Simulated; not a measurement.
# B_i (void) in ZnS (F-43m), charge +2

Aim: the structure, spin and electronic states of B_i (void) in ZnS (F-43m) with charge +2. The model is a cell of 54 host atoms with 1 B put in.

Calculated with an electronic-structure code; plane-wave PAW DFT, r2SCAN; relaxation and single points of a defect supercell at fixed charge in a uniform background.

## (1) Set-up

The cell holds 55 atoms: 27 Zn, 27 S and 1 B. Cell: a = 11.435 Å, b = 11.435 Å, c = 11.435 Å, α = 60.0°, β = 60.0°, γ = 60.0°. It derives from ZnS (space group F-43m). Nearest the centre at fractional (0.083, 0.750, 0.750): B55 at 0.00 Å, Zn17 at 2.33 Å, Zn13 at 2.33 Å, Zn5 at 2.33 Å, Zn35 at 2.33 Å, S52 at 2.70 Å, S48 at 2.70 Å, S54 at 2.70 Å. The cell carries charge +2.

Known beforehand: the electronic dielectric constant, 6.09, and the static one, 9.21, computed on the host (DFPT, PBEsol, on the r2SCAN cell), and a cell off the functional's own equilibrium shifts the ionic part.

The cell's shortest repeat is 11.4 Å.

The total moment is held at 1 μB.

## (2) Geometry, r2SCAN

Each atom starts 0.05 Å or so off its site in a random direction: a symmetric start keeps its symmetry, and would miss off-centre moves and Jahn–Teller distortions. Forces are taken at one point at (¼, ¼, ¼). The cell holds 2 electrons fewer than the neutral one, with a uniform background that keeps it neutral on the whole. The electron count is odd, so at least one spin is unpaired; this run locks the moment at 1 μB.

File qp2_M1.relax/input.yaml:

```yaml
crystal:
  lattice:
    - [0.0, 8.08548368, 8.08548368]
    - [8.08548368, 0.0, 8.08548368]
    - [8.08548368, 8.08548368, 0.0]
  atoms:
    - { symbol: Zn, position: [0.0, 0.0, 0.0] }
    - { symbol: S, position: [0.25, 0.25, 0.25] }
    - { symbol: Zn, position: [0.0, 0.0, 0.33333333] }
    - { symbol: S, position: [0.25, 0.25, 0.58333333] }
    - { symbol: Zn, position: [0.0, 0.0, 0.66666667] }
    - { symbol: S, position: [0.25, 0.25, 0.91666667] }
    - { symbol: Zn, position: [0.0, 0.33333333, 0.0] }
    - { symbol: S, position: [0.25, 0.58333333, 0.25] }
    - { symbol: Zn, position: [0.0, 0.33333333, 0.33333333] }
    - { symbol: S, position: [0.25, 0.58333333, 0.58333333] }
    - { symbol: Zn, position: [0.0, 0.33333333, 0.66666667] }
    - { symbol: S, position: [0.25, 0.58333333, 0.91666667] }
    - { symbol: Zn, position: [0.0, 0.66666667, 0.0] }
    - { symbol: S, position: [0.25, 0.91666667, 0.25] }
    - { symbol: Zn, position: [0.0, 0.66666667, 0.33333333] }
    - { symbol: S, position: [0.25, 0.91666667, 0.58333333] }
    - { symbol: Zn, position: [0.0, 0.66666667, 0.66666667] }
    - { symbol: S, position: [0.25, 0.91666667, 0.91666667] }
    - { symbol: Zn, position: [0.33333333, 0.0, 0.0] }
    - { symbol: S, position: [0.58333333, 0.25, 0.25] }
    - { symbol: Zn, position: [0.33333333, 0.0, 0.33333333] }
    - { symbol: S, position: [0.58333333, 0.25, 0.58333333] }
    - { symbol: Zn, position: [0.33333333, 0.0, 0.66666667] }
    - { symbol: S, position: [0.58333333, 0.25, 0.91666667] }
    - { symbol: Zn, position: [0.33333333, 0.33333333, 0.0] }
    - { symbol: S, position: [0.58333333, 0.58333333, 0.25] }
    - { symbol: Zn, position: [0.33333333, 0.33333333, 0.33333333] }
    - { symbol: S, position: [0.58333333, 0.58333333, 0.58333333] }
    - { symbol: Zn, position: [0.33333333, 0.33333333, 0.66666667] }
    - { symbol: S, position: [0.58333333, 0.58333333, 0.91666667] }
    - { symbol: Zn, position: [0.33333333, 0.66666667, 0.0] }
    - { symbol: S, position: [0.58333333, 0.91666667, 0.25] }
    - { symbol: Zn, position: [0.33333333, 0.66666667, 0.33333333] }
    - { symbol: S, position: [0.58333333, 0.91666667, 0.58333333] }
    - { symbol: Zn, position: [0.33333333, 0.66666667, 0.66666667] }
    - { symbol: S, position: [0.58333333, 0.91666667, 0.91666667] }
    - { symbol: Zn, position: [0.66666667, 0.0, 0.0] }
    - { symbol: S, position: [0.91666667, 0.25, 0.25] }
    - { symbol: Zn, position: [0.66666667, 0.0, 0.33333333] }
    - { symbol: S, position: [0.91666667, 0.25, 0.58333333] }
    - { symbol: Zn, position: [0.66666667, 0.0, 0.66666667] }
    - { symbol: S, position: [0.91666667, 0.25, 0.91666667] }
    - { symbol: Zn, position: [0.66666667, 0.33333333, 0.0] }
    - { symbol: S, position: [0.91666667, 0.58333333, 0.25] }
    - { symbol: Zn, position: [0.66666667, 0.33333333, 0.33333333] }
    - { symbol: S, position: [0.91666667, 0.58333333, 0.58333333] }
    - { symbol: Zn, position: [0.66666667, 0.33333333, 0.66666667] }
    - { symbol: S, position: [0.91666667, 0.58333333, 0.91666667] }
    - { symbol: Zn, position: [0.66666667, 0.66666667, 0.0] }
    - { symbol: S, position: [0.91666667, 0.91666667, 0.25] }
    - { symbol: Zn, position: [0.66666667, 0.66666667, 0.33333333] }
    - { symbol: S, position: [0.91666667, 0.91666667, 0.58333333] }
    - { symbol: Zn, position: [0.66666667, 0.66666667, 0.66666667] }
    - { symbol: S, position: [0.91666667, 0.91666667, 0.91666667] }
    - { symbol: B, position: [0.083333, 0.75, 0.75] }
  host:
    repeats: [3, 3, 3]
    atoms:
      - { symbol: Zn, position: [0.0, 0.0, 0.0] }
      - { symbol: S, position: [0.75, 0.75, 0.75] }
total_charge: 2
basis:
  ecutwfc: 500
  xc_grid: 2
hamiltonian:
  xc: r2scan
  pseudopotentials: { kind: paw, paw: { folder: soft_1 } }
kpoints:
  mp_grid: { grid: [1, 1, 1], shift: [0.25, 0.25, 0.25] }
magnetization:
  spin_polarized: true
  initial_magnetization: 1
  spin_locking: { lock_magnetization: hard }
scf:
  occupations: { method: fixed }
  max_iter: 100
output:
  forces: true
  charged_corrections:
    epsilon: 6.09
    static_epsilon: 9.21
    defect_position: [0.083333, 0.75, 0.75]
relax:
  f_tol: 0.02
  max_steps: 80
  random_displacement: { amplitude: 0.05, seed: 3403 }
checkpoint:
  write: "../qp2_M1.relax.run"
  compress: false
  write_wavefunctions: true
  write_every: 100000
```

Started as:

```console
dft run input.yaml --threads 4 --pin off --max-ram 15073MiB --backend cpu --events-out ev --progress --plain --runs-dir out
```

Numbers of over 12 decimals in the logs are rounded to 6 here.

Output:

```text
[... repeated set-up lines and file paths are left out, and long positions are rounded to six places ...]
Warning: This run holds its total moment fixed (magnetization.spin_locking.lock_magnetization: hard) and mixes its density by anderson or broyden (scf.mixing.algorithm, typed or taken by auto). [...]
Engine: dft, x86_64-unknown-linux-gnu
Pseudopotentials: kind: paw
Pseudopotential: Zn, paw, valence charge 12, recommended cutoff 500 eV (meta_gga), soft_1/Zn.paw
Pseudopotential: S, paw, valence charge 6, recommended cutoff 500 eV (meta_gga), soft_1/S.paw
Pseudopotential: B, paw, valence charge 3, recommended cutoff 500 eV (meta_gga), soft_1/B.paw
Functional definition: r2SCAN
  parameter k0 = 0.174
  parameter k1 = 0.065
  parameter a1 = 4.9479
  exchange = r2scan_x(k0 = k0, k1 = k1, a1 = a1)
  correlation = r2scan_c
Crystal: 55 atoms, lattice volume = 1057.178 Å³
Basis set: ecut = 500 eV, 26813 PW (Γ), exchange–correlation on 180×180×180 points (8 copies of the dense FFT grid, shifted against one another)
Bands: 299, of which v1, the nominal top of the filled ones, is band 244 counted from 1 (243 counted from 0)
Symmetry: 1 space group operations
k-points: 1
Non-local potential: Zn, projectors of the file, l = 0: 2, l = 1: 2, l = 2: 3, l = 3: 1
Non-local potential: S, projectors of the file, l = 0: 2, l = 1: 2, l = 2: 1
Non-local potential: B, projectors of the file, l = 0: 2, l = 1: 2, l = 2: 1
PAW form: soft (Blöchl's): semilocal exchange-correlation on the pseudo side does not see the compensation charge
PAW frozen core: Zn, regenerated for the run's functional (the file was generated under x = pbe(κ = 0.804, μ = 0.219515), c = pbe(β = 0.066725))
PAW frozen core: S, regenerated for the run's functional (the file was generated under x = pbe(κ = 0.804, μ = 0.219515), c = pbe(β = 0.066725))
PAW frozen core: B, regenerated for the run's functional (the file was generated under x = pbe(κ = 0.804, μ = 0.219515), c = pbe(β = 0.066725))
PAW one-centre angular grid: Zn, 590 points (default); XC on 160 Gauss nodes
PAW one-centre angular grid: S, 302 points (default); XC on 160 Gauss nodes
PAW one-centre angular grid: B, 302 points (default); XC on 223 of its mesh's 2233 points in the sphere
Initial density: superposition of atomic densities (chi_scale 0.1, normalization cell, long waves kept (reshape's long-wave potential 0.02 eV rms))
Starting moments: Σ|m| = 1 μB on 55 of 55 sites
Initial wavefunctions: pseudopotential atomic-orbital guess
Functional: x = r2scan, c = r2scan; τ floored in thin density (d = 2e-4 eV/Å³)
SCF iter   1: F=—  HF=-114468.809608 eV  |F-HF|=—  |Δ(HF+E_count)|=         —  Δρ=3.58e-2 (↑3.37e-2 ↓3.58e-2)  dr2=2.82e1  dr2_τ=9.47e-2  dr2_m=4.38e-2  M=1.000 μB ∫|m|=1.020 μB  β_m=1.20  ethr=3.10e-3  ⟨swp⟩=5.0  Hψ=2178  notcnv=0  defer=104
preconditioner: auto → Resta (q_TF=auto, 2.398 Å⁻¹)  ε∞=5.4  [insulator: Δε(μ)=0.065 eV  Ē_g=12.047 eV  n_scr=258 (ndim 8)  ℏωp=25.2 eV  f_vac=0.000  ε∞_Penn≈5.4]
spin=Collinear: Resta preconditioning applied to the charge; magnetization (m = ρ↑ − ρ↓) channel mixes plain (no charge-response kernel on spin).
SCF iter   2: F=—  HF=-114464.182646 eV  |F-HF|=—  |Δ(HF+E_count)|=    4.63e0  Δρ=1.85e-2 (↑1.85e-2 ↓1.80e-2)  dr2=9.00e0  dr2_τ=1.62e-2  dr2_m=2.34e-3  M=1.000 μB ∫|m|=1.101 μB  β_m=1.20  ethr=3.10e-3  ⟨swp⟩=2.5  Hψ=1085  notcnv=0  defer=104  κ⁻¹=1.0e0(r=1)
SCF iter   3: F=—  HF=-114463.677333 eV  |F-HF|=—  |Δ(HF+E_count)|=   5.05e-1  Δρ=6.87e-3 (↑6.15e-3 ↓6.87e-3)  dr2=1.88e0  dr2_τ=5.25e-3  dr2_m=2.79e-2  M=1.000 μB ∫|m|=1.197 μB  β_m=1.20  ethr=1.85e-3  ⟨swp⟩=3.0  Hψ=1092  notcnv=0  defer=104  κ⁻¹=3.9e-2(r=2)
SCF iter   4: F=—  HF=-114463.637082 eV  |F-HF|=—  |Δ(HF+E_count)|=   4.03e-2  Δρ=4.79e-3 (↑4.68e-3 ↓4.79e-3)  dr2=1.05e0  dr2_τ=1.98e-3  dr2_m=1.33e-3  M=1.000 μB ∫|m|=1.203 μB  β_m=1.20  ethr=3.85e-4  ⟨swp⟩=3.0  Hψ=936  notcnv=0  defer=107  κ⁻¹=1.3e-2(r=3)
SCF iter   5: F=—  HF=-114463.745374 eV  |F-HF|=—  |Δ(HF+E_count)|=   1.08e-1  Δρ=2.20e-3 (↑2.20e-3 ↓2.08e-3)  dr2=1.12e-1  dr2_τ=5.73e-4  dr2_m=3.08e-3  M=1.000 μB ∫|m|=1.288 μB  β_m=1.20  ethr=2.15e-4  ⟨swp⟩=3.5  Hψ=992  notcnv=0  defer=107  κ⁻¹=1.4e-3(r=4)
SCF iter   6: F=—  HF=-114463.778991 eV  |F-HF|=—  |Δ(HF+E_count)|=   3.36e-2  Δρ=1.41e-3 (↑1.19e-3 ↓1.41e-3)  dr2=5.24e-2  dr2_τ=1.89e-4  dr2_m=1.14e-3  M=1.000 μB ∫|m|=1.244 μB  β_m=1.20  ethr=2.30e-5  ⟨swp⟩=2.5  Hψ=1090  notcnv=0  defer=107  κ⁻¹=8.3e-4(r=5)
SCF iter   7: F=—  HF=-114463.768015 eV  |F-HF|=—  |Δ(HF+E_count)|=   1.10e-2  Δρ=5.75e-4 (↑5.29e-4 ↓5.75e-4)  dr2=1.27e-2  dr2_τ=5.13e-5  dr2_m=1.90e-4  M=1.000 μB ∫|m|=1.218 μB  β_m=1.20  ethr=1.08e-5  ⟨swp⟩=2.5  Hψ=936  notcnv=0  defer=107  κ⁻¹=3.5e-4(r=6)
SCF iter   8: F=—  HF=-114463.764859 eV  |F-HF|=—  |Δ(HF+E_count)|=   3.16e-3  Δρ=2.59e-4 (↑2.41e-4 ↓2.59e-4)  dr2=2.16e-3  dr2_τ=1.05e-5  dr2_m=7.22e-5  M=1.000 μB ∫|m|=1.212 μB  β_m=1.20  ethr=2.61e-6  ⟨swp⟩=2.5  Hψ=976  notcnv=0  defer=107  κ⁻¹=7.2e-5(r=7)
SCF iter   9: F=—  HF=-114463.767198 eV  |F-HF|=—  |Δ(HF+E_count)|=   2.34e-3  Δρ=2.23e-4 (↑1.58e-4 ↓2.23e-4)  dr2=1.17e-3  dr2_τ=4.36e-6  dr2_m=5.70e-5  M=1.000 μB ∫|m|=1.208 μB  β_m=1.20  ethr=4.43e-7  ⟨swp⟩=2.0  Hψ=936  notcnv=0  defer=107  κ⁻¹=1.7e-5(r=8)
SCF iter  10: F=—  HF=-114463.767869 eV  |F-HF|=—  |Δ(HF+E_count)|=   6.71e-4  Δρ=2.09e-4 (↑1.25e-4 ↓2.09e-4)  dr2=9.62e-4  dr2_τ=2.84e-6  dr2_m=3.90e-5  M=1.000 μB ∫|m|=1.205 μB  β_m=1.20  ethr=2.40e-7  ⟨swp⟩=2.0  Hψ=971  notcnv=0  defer=107  κ⁻¹=3.9e-6(r=8)
SCF iter  11: F=—  HF=-114463.768183 eV  |F-HF|=—  |Δ(HF+E_count)|=   3.14e-4  Δρ=1.23e-4 (↑1.03e-4 ↓1.23e-4)  dr2=4.79e-4  dr2_τ=1.64e-6  dr2_m=6.09e-6  M=1.000 μB ∫|m|=1.204 μB  β_m=1.20  ethr=1.98e-7  ⟨swp⟩=2.0  Hψ=982  notcnv=0  defer=107  κ⁻¹=1.1e-5(r=8)
SCF iter  12: F=—  HF=-114463.768282 eV  |F-HF|=—  |Δ(HF+E_count)|=   9.87e-5  Δρ=1.18e-4 (↑4.04e-5 ↓1.18e-4)  dr2=1.26e-4  dr2_τ=1.23e-6  dr2_m=4.52e-5  M=1.000 μB ∫|m|=1.207 μB  β_m=1.20  ethr=9.84e-8  ⟨swp⟩=2.5  Hψ=984  notcnv=0  defer=107  κ⁻¹=1.0e-5(r=8)
SCF iter  13: F=—  HF=-114463.768432 eV  |F-HF|=—  |Δ(HF+E_count)|=   1.50e-4  Δρ=7.84e-5 (↑2.91e-5 ↓7.84e-5)  dr2=7.02e-5  dr2_τ=4.07e-7  dr2_m=1.54e-5  M=1.000 μB ∫|m|=1.205 μB  β_m=1.20  ethr=2.59e-8  ⟨swp⟩=2.5  Hψ=984  notcnv=0  defer=107  κ⁻¹=1.5e-4(r=8)
SCF iter  14: F=—  HF=-114463.768468 eV  |F-HF|=—  |Δ(HF+E_count)|=   3.57e-5  Δρ=5.73e-5 (↑2.52e-5 ↓5.73e-5)  dr2=4.57e-5  dr2_τ=1.81e-7  dr2_m=7.44e-6  M=1.000 μB ∫|m|=1.205 μB  β_m=1.20  ethr=1.44e-8  ⟨swp⟩=2.0  Hψ=974  notcnv=0  defer=107  κ⁻¹=8.0e-5(r=8)
[...]
SCF iter   4: F=—  HF=-114466.876601 eV  |F-HF|=—  |Δ(HF+E_count)|=   5.21e-5  Δρ=3.76e-5 (↑3.76e-5 ↓3.61e-5)  dr2=4.53e-5  dr2_τ=1.86e-7  dr2_m=9.76e-7  M=1.000 μB ∫|m|=1.184 μB  β_m=1.20  ethr=2.28e-7  ⟨swp⟩=2.0  Hψ=983  notcnv=0  defer=107  κ⁻¹=1.1e-3(r=3)
SCF iter   5: F=—  HF=-114466.877274 eV  |F-HF|=—  |Δ(HF+E_count)|=   6.73e-4  Δρ=2.16e-5 (↑2.16e-5 ↓2.13e-5)  dr2=2.21e-5  dr2_τ=5.01e-8  dr2_m=1.39e-7  M=1.000 μB ∫|m|=1.184 μB  β_m=1.20  ethr=9.31e-9  ⟨swp⟩=2.5  Hψ=982  notcnv=0  defer=105  κ⁻¹=4.4e-4(r=4)
SCF iter   6: F=—  HF=-114466.877280 eV  |F-HF|=—  |Δ(HF+E_count)|=   5.74e-6  Δρ=1.09e-5 (↑8.81e-6 ↓1.09e-5)  dr2=4.38e-6  dr2_τ=1.37e-8  dr2_m=2.17e-7  M=1.000 μB ∫|m|=1.184 μB  β_m=1.20  ethr=4.54e-9  ⟨swp⟩=2.5  Hψ=982  notcnv=0  defer=106  κ⁻¹=1.8e-4(r=5)
SCF iter   7: F=—  HF=-114466.877281 eV  |F-HF|=—  |Δ(HF+E_count)|=   1.47e-6  Δρ=4.34e-6 (↑3.70e-6 ↓4.34e-6)  dr2=5.67e-7  dr2_τ=2.72e-9  dr2_m=5.17e-8  M=1.000 μB ∫|m|=1.184 μB  β_m=1.20  ethr=9.00e-10  ⟨swp⟩=2.5  Hψ=983  notcnv=0  defer=106  κ⁻¹=5.2e-5(r=6)
SCF iter   8: F=—  HF=-114466.877282 eV  |F-HF|=—  |Δ(HF+E_count)|=   6.09e-7  Δρ=2.43e-6 (↑2.43e-6 ↓2.24e-6)  dr2=2.37e-7  dr2_τ=8.83e-10  dr2_m=1.25e-9  M=1.000 μB ∫|m|=1.184 μB  β_m=1.20  ethr=1.16e-10  ⟨swp⟩=3.0  Hψ=1427  notcnv=0  defer=106  κ⁻¹=5.9e-6(r=7)
SCF iter   9: F=—  HF=-114466.877282 eV  |F-HF|=—  |Δ(HF+E_count)|=   2.02e-7  Δρ=1.33e-6 (↑1.23e-6 ↓1.33e-6)  dr2=5.23e-8  dr2_τ=2.80e-10  dr2_m=9.93e-10  M=1.000 μB ∫|m|=1.184 μB  β_m=1.20  ethr=2.05e-11  ⟨swp⟩=4.5  Hψ=2068  notcnv=0  κ⁻¹=1.5e-6(r=8)
SCF iter  10: F=-114466.877282 eV  HF=-114466.877282 eV  |F-HF|=4.48e-9  |Δ(HF+E_count)|=   6.75e-8  Δρ=6.03e-7 (↑6.03e-7 ↓5.80e-7)  dr2=1.30e-8  dr2_τ=4.26e-11  dr2_m=1.85e-10  M=1.000 μB ∫|m|=1.184 μB  ethr=1.07e-11  ⟨swp⟩=4.5  Hψ=2027  notcnv=0
SCF 16 converged in 10 iterations: F = -114466.877282 eV  dr2 = 1.30e-8
relax step  16: F+E_penalty+E_count = -114466.87728191 eV  Δ(F+E_penalty+E_count) = -8.721e-4 eV  max|allowed force component| = 1.799e-2 eV/Å  Δτ_max = 0.0327 Å  (10 SCF iters, accepted)
NSCF: frozen V_eff on 1 k-points
the band table was solved once a step of the walk had ended and its energy, with any forces and stress, was formed, with the checks that follow a solve (2669 applications of the Hamiltonian). They found nothing against the state; [...]
iter 1 solved again at ethr=2.68e-12 eV; its pass at ethr=3.10e-3 eV (dr2=1.30e-8 eV) is discarded
SCF iter   1: F=—  HF=-114466.877282 eV  |F-HF|=—  |Δ(HF+E_count)|=         —  Δρ=6.03e-7 (↑6.03e-7 ↓5.80e-7)  dr2=1.30e-8  dr2_τ=4.26e-11  dr2_m=1.85e-10  M=1.000 μB ∫|m|=1.184 μB  β_m=1.20  ethr=2.68e-12  ⟨swp⟩=2.0  Hψ=2126  notcnv=0
SCF iter   2: F=-114466.877282 eV  HF=-114466.877282 eV  |F-HF|=2.40e-9  |Δ(HF+E_count)|=   2.91e-9  Δρ=4.65e-7 (↑4.65e-7 ↓4.48e-7)  dr2=8.63e-9  dr2_τ=2.20e-11  dr2_m=1.54e-11  M=1.000 μB ∫|m|=1.184 μB  ethr=2.67e-12  ⟨swp⟩=3.0  Hψ=1322  notcnv=0
SCF 17 converged in 2 iterations: F = -114466.877282 eV  dr2 = 8.63e-9
NSCF: frozen V_eff on 1 k-points
the band table was solved once a step of the walk had ended and its energy, with any forces and stress, was formed, with the checks that follow a solve (1842 applications of the Hamiltonian). They found nothing against the state; [...]
SCF converged after 2 iterations
Stability not checked: this state was not tested for a lower state beside it, because the mixer in use, unlike msr1, does not test its closes by its own steps (another_mixer; see scf.mixing.algorithm and scf.lower_state_search)
Magnetization: 1.0000 μB (244.0000 up, 243.0000 down)
Absolute magnetization: 1.1940 μB (∫|ρ↑−ρ↓|, with the PAW one-centre terms)
Spin contamination: 0.0093 ħ² per cell (⟨S²⟩ above its minimum at these occupations)
Per-site moments (μB) at R_I (Å): [(0.00078977, 0.956283), (0.00409764, 0.950892), (0.000978433, 0.951943), [... 52 left out ...]
Free energy (F): -114466.877282 eV
Harris-Foulkes:  -114466.877282 eV  (|F-HF|=2.40e-9)
Internal energy: -114466.877282 eV  (E = F + TS)
E sigma→0 (E₀):  -114466.877282 eV
Fermi energy:    7.211325 (↑ 7.211325, ↓ 5.626793) eV
--- Per-component energies (eV) ---
  E_band       = -11.273946
  E_kinetic    = 6840.901960
  E_local      = -61397.218913  (includes V_loc(G=0)·N_el)
  E_nonlocal   = 23239.722034
  E_hartree    = 23491.452610
  E_xc         = -4173.614972
  E_vxc        = -3813.301614  (∫ρ·V_xc dr)
  E_paw        = -68476.064417  (= ΣΔE_a)
  E_vpaw       = -12049.081334  (= ΣTr[D̂ρ^β])
  E_aug_tail   = 0.001934  (compensation charges beyond the density's cutoff)
  E_vtau       = 184.797574  (kinetic-family band-sum trace: ∫τ·v_τ [+ j·A + Jᵃ·Aᵃ] dr)
  E_ewald      = -33984.144719
  E_core_change = -7.912799  (= ΣΔE_core)
  E_smearing   = -0.000000  (= −TS)
  E_closure    = -0.000000  (closes the sum)
  E_deformation_potential = 24.088195  (in the stress; not in F)
  Σ components = -114466.877282   (vs F -114466.877282, Δ=0.00e0)
--- Forces (eV/Å), atoms counted from 1 ---
  atom   1  Zn    -0.00166378     0.00151825    -0.00133285
  atom   2  S     -0.00144741    -0.00535203     0.00322990
  [... 2 atoms left out ...]
  atom   5  Zn     0.00363118    -0.00217243     0.00101017
  [... 4 atoms left out ...]
  atom  10  S      0.01156708    -0.01061374    -0.00102562
  [... 2 atoms left out ...]
  atom  13  Zn    -0.00124571    -0.00287932     0.00554329
  [... 2 atoms left out ...]
  atom  16  S     -0.00618757    -0.00191409    -0.00018183
  atom  17  Zn    -0.01063998     0.00000194     0.01258960
  [... 17 atoms left out ...]
  atom  35  Zn    -0.00411590    -0.00655750     0.00332976
  [... 12 atoms left out ...]
  atom  48  S      0.00325683    -0.00612598    -0.01529822
  [... 3 atoms left out ...]
  atom  52  S     -0.00558988     0.00037618    -0.00162612
  [... 1 atom left out ...]
  atom  54  S      0.00123890    -0.00140008    -0.00334013
  atom  55  B      0.01040189     0.01796721    -0.00211197
  max |Σ_I F_I| component: 1.47e-3 eV/Å
--- Charged-cell corrections in eV (Makov–Payne, q = +2.000 e, ε = 9.210) ---
  F (periodic)     = -114466.877282  (uncorrected; the corrections below are reported, never added to it)
  E_corr1          = +0.886569  (monopole, q²α_M/2εL)
  F Makov-Payne    = -114465.990713  (F + E_corr1; no measured alignment; for a localised charge, not one spread in a band: unchecked)
  no potential alignment in this run, which stands beside a crystal: run the host's input off dft write-host-input, and read the two finished runs by dft place-levels (neither reads a slab, a wire or a sheet, whose cell leaves a vacuum)
--- Band table (eV) ---
  k-point 0 ↑: bands = ["-9.0708", "-7.9311", "-7.6766", "-7.6540", [... 291 left out ...] "12.9592", "12.9918", "13.0145", "13.0561"]
  k-point 0 ↓: bands = ["-8.9066", "-7.9233", "-7.6588", "-7.6245", [... 291 left out ...] "12.9770", "13.0165", "13.0288", "13.0888"]
--- Relaxed structure (16 steps of the walk, 15 accepted, 0 SCFs on fresh bases) ---
  F+E_penalty+E_count = -114466.87728191 eV   max|allowed force component| = 1.799e-2 eV/Å
  atoms:
    - { symbol: Zn, position: [-0.004107, 0.008025, 0.000488] }
    - { symbol: S, position: [0.248235, 0.252488, 0.249548] }
    [... 2 atoms left out ...]
    - { symbol: Zn, position: [-0.000115, 0.001156, 0.666740] }
    [... 4 atoms left out ...]
    - { symbol: S, position: [0.238256, 0.577859, 0.619370] }
    [... 2 atoms left out ...]
    - { symbol: Zn, position: [-0.020849, 0.687948, 0.017227] }
    [... 2 atoms left out ...]
    - { symbol: S, position: [0.248823, 0.927784, 0.579442] }
    - { symbol: Zn, position: [-0.018009, 0.688641, 0.650127] }
    [... 17 atoms left out ...]
    - { symbol: Zn, position: [0.350651, 0.688132, 0.646265] }
    [... 12 atoms left out ...]
    - { symbol: S, position: [0.954969, 0.578190, 0.903038] }
    [... 3 atoms left out ...]
    - { symbol: S, position: [0.912170, 0.928869, 0.579043] }
    [... 1 atom left out ...]
    - { symbol: S, position: [0.912567, 0.927645, 0.915718] }
    - { symbol: B, position: [0.134943, 0.604178, 0.799551] }
```

Run time: 48 min. Hardware: 4 threads of AMD EPYC 7571, shared host; peak memory 5 GiB.

[end of part 1 of 2]

[Logs are printed without paths, hosts, clocks, repeated set-up lines and the standing remarks that a program may print on its own settings, such as how far it seeks lower states.]

[Hosts, paths, dates, database ids (printed as entryN), source tags and the programs' standing remarks are cut or masked in the printed files.]

[A defect's name tells the site on which it was built; relaxed atoms can leave that site.]

[For some hosts the program warned that the k-mesh of the response run may be too coarse for force constants and the static dielectric constant; such warnings are not shown here.]
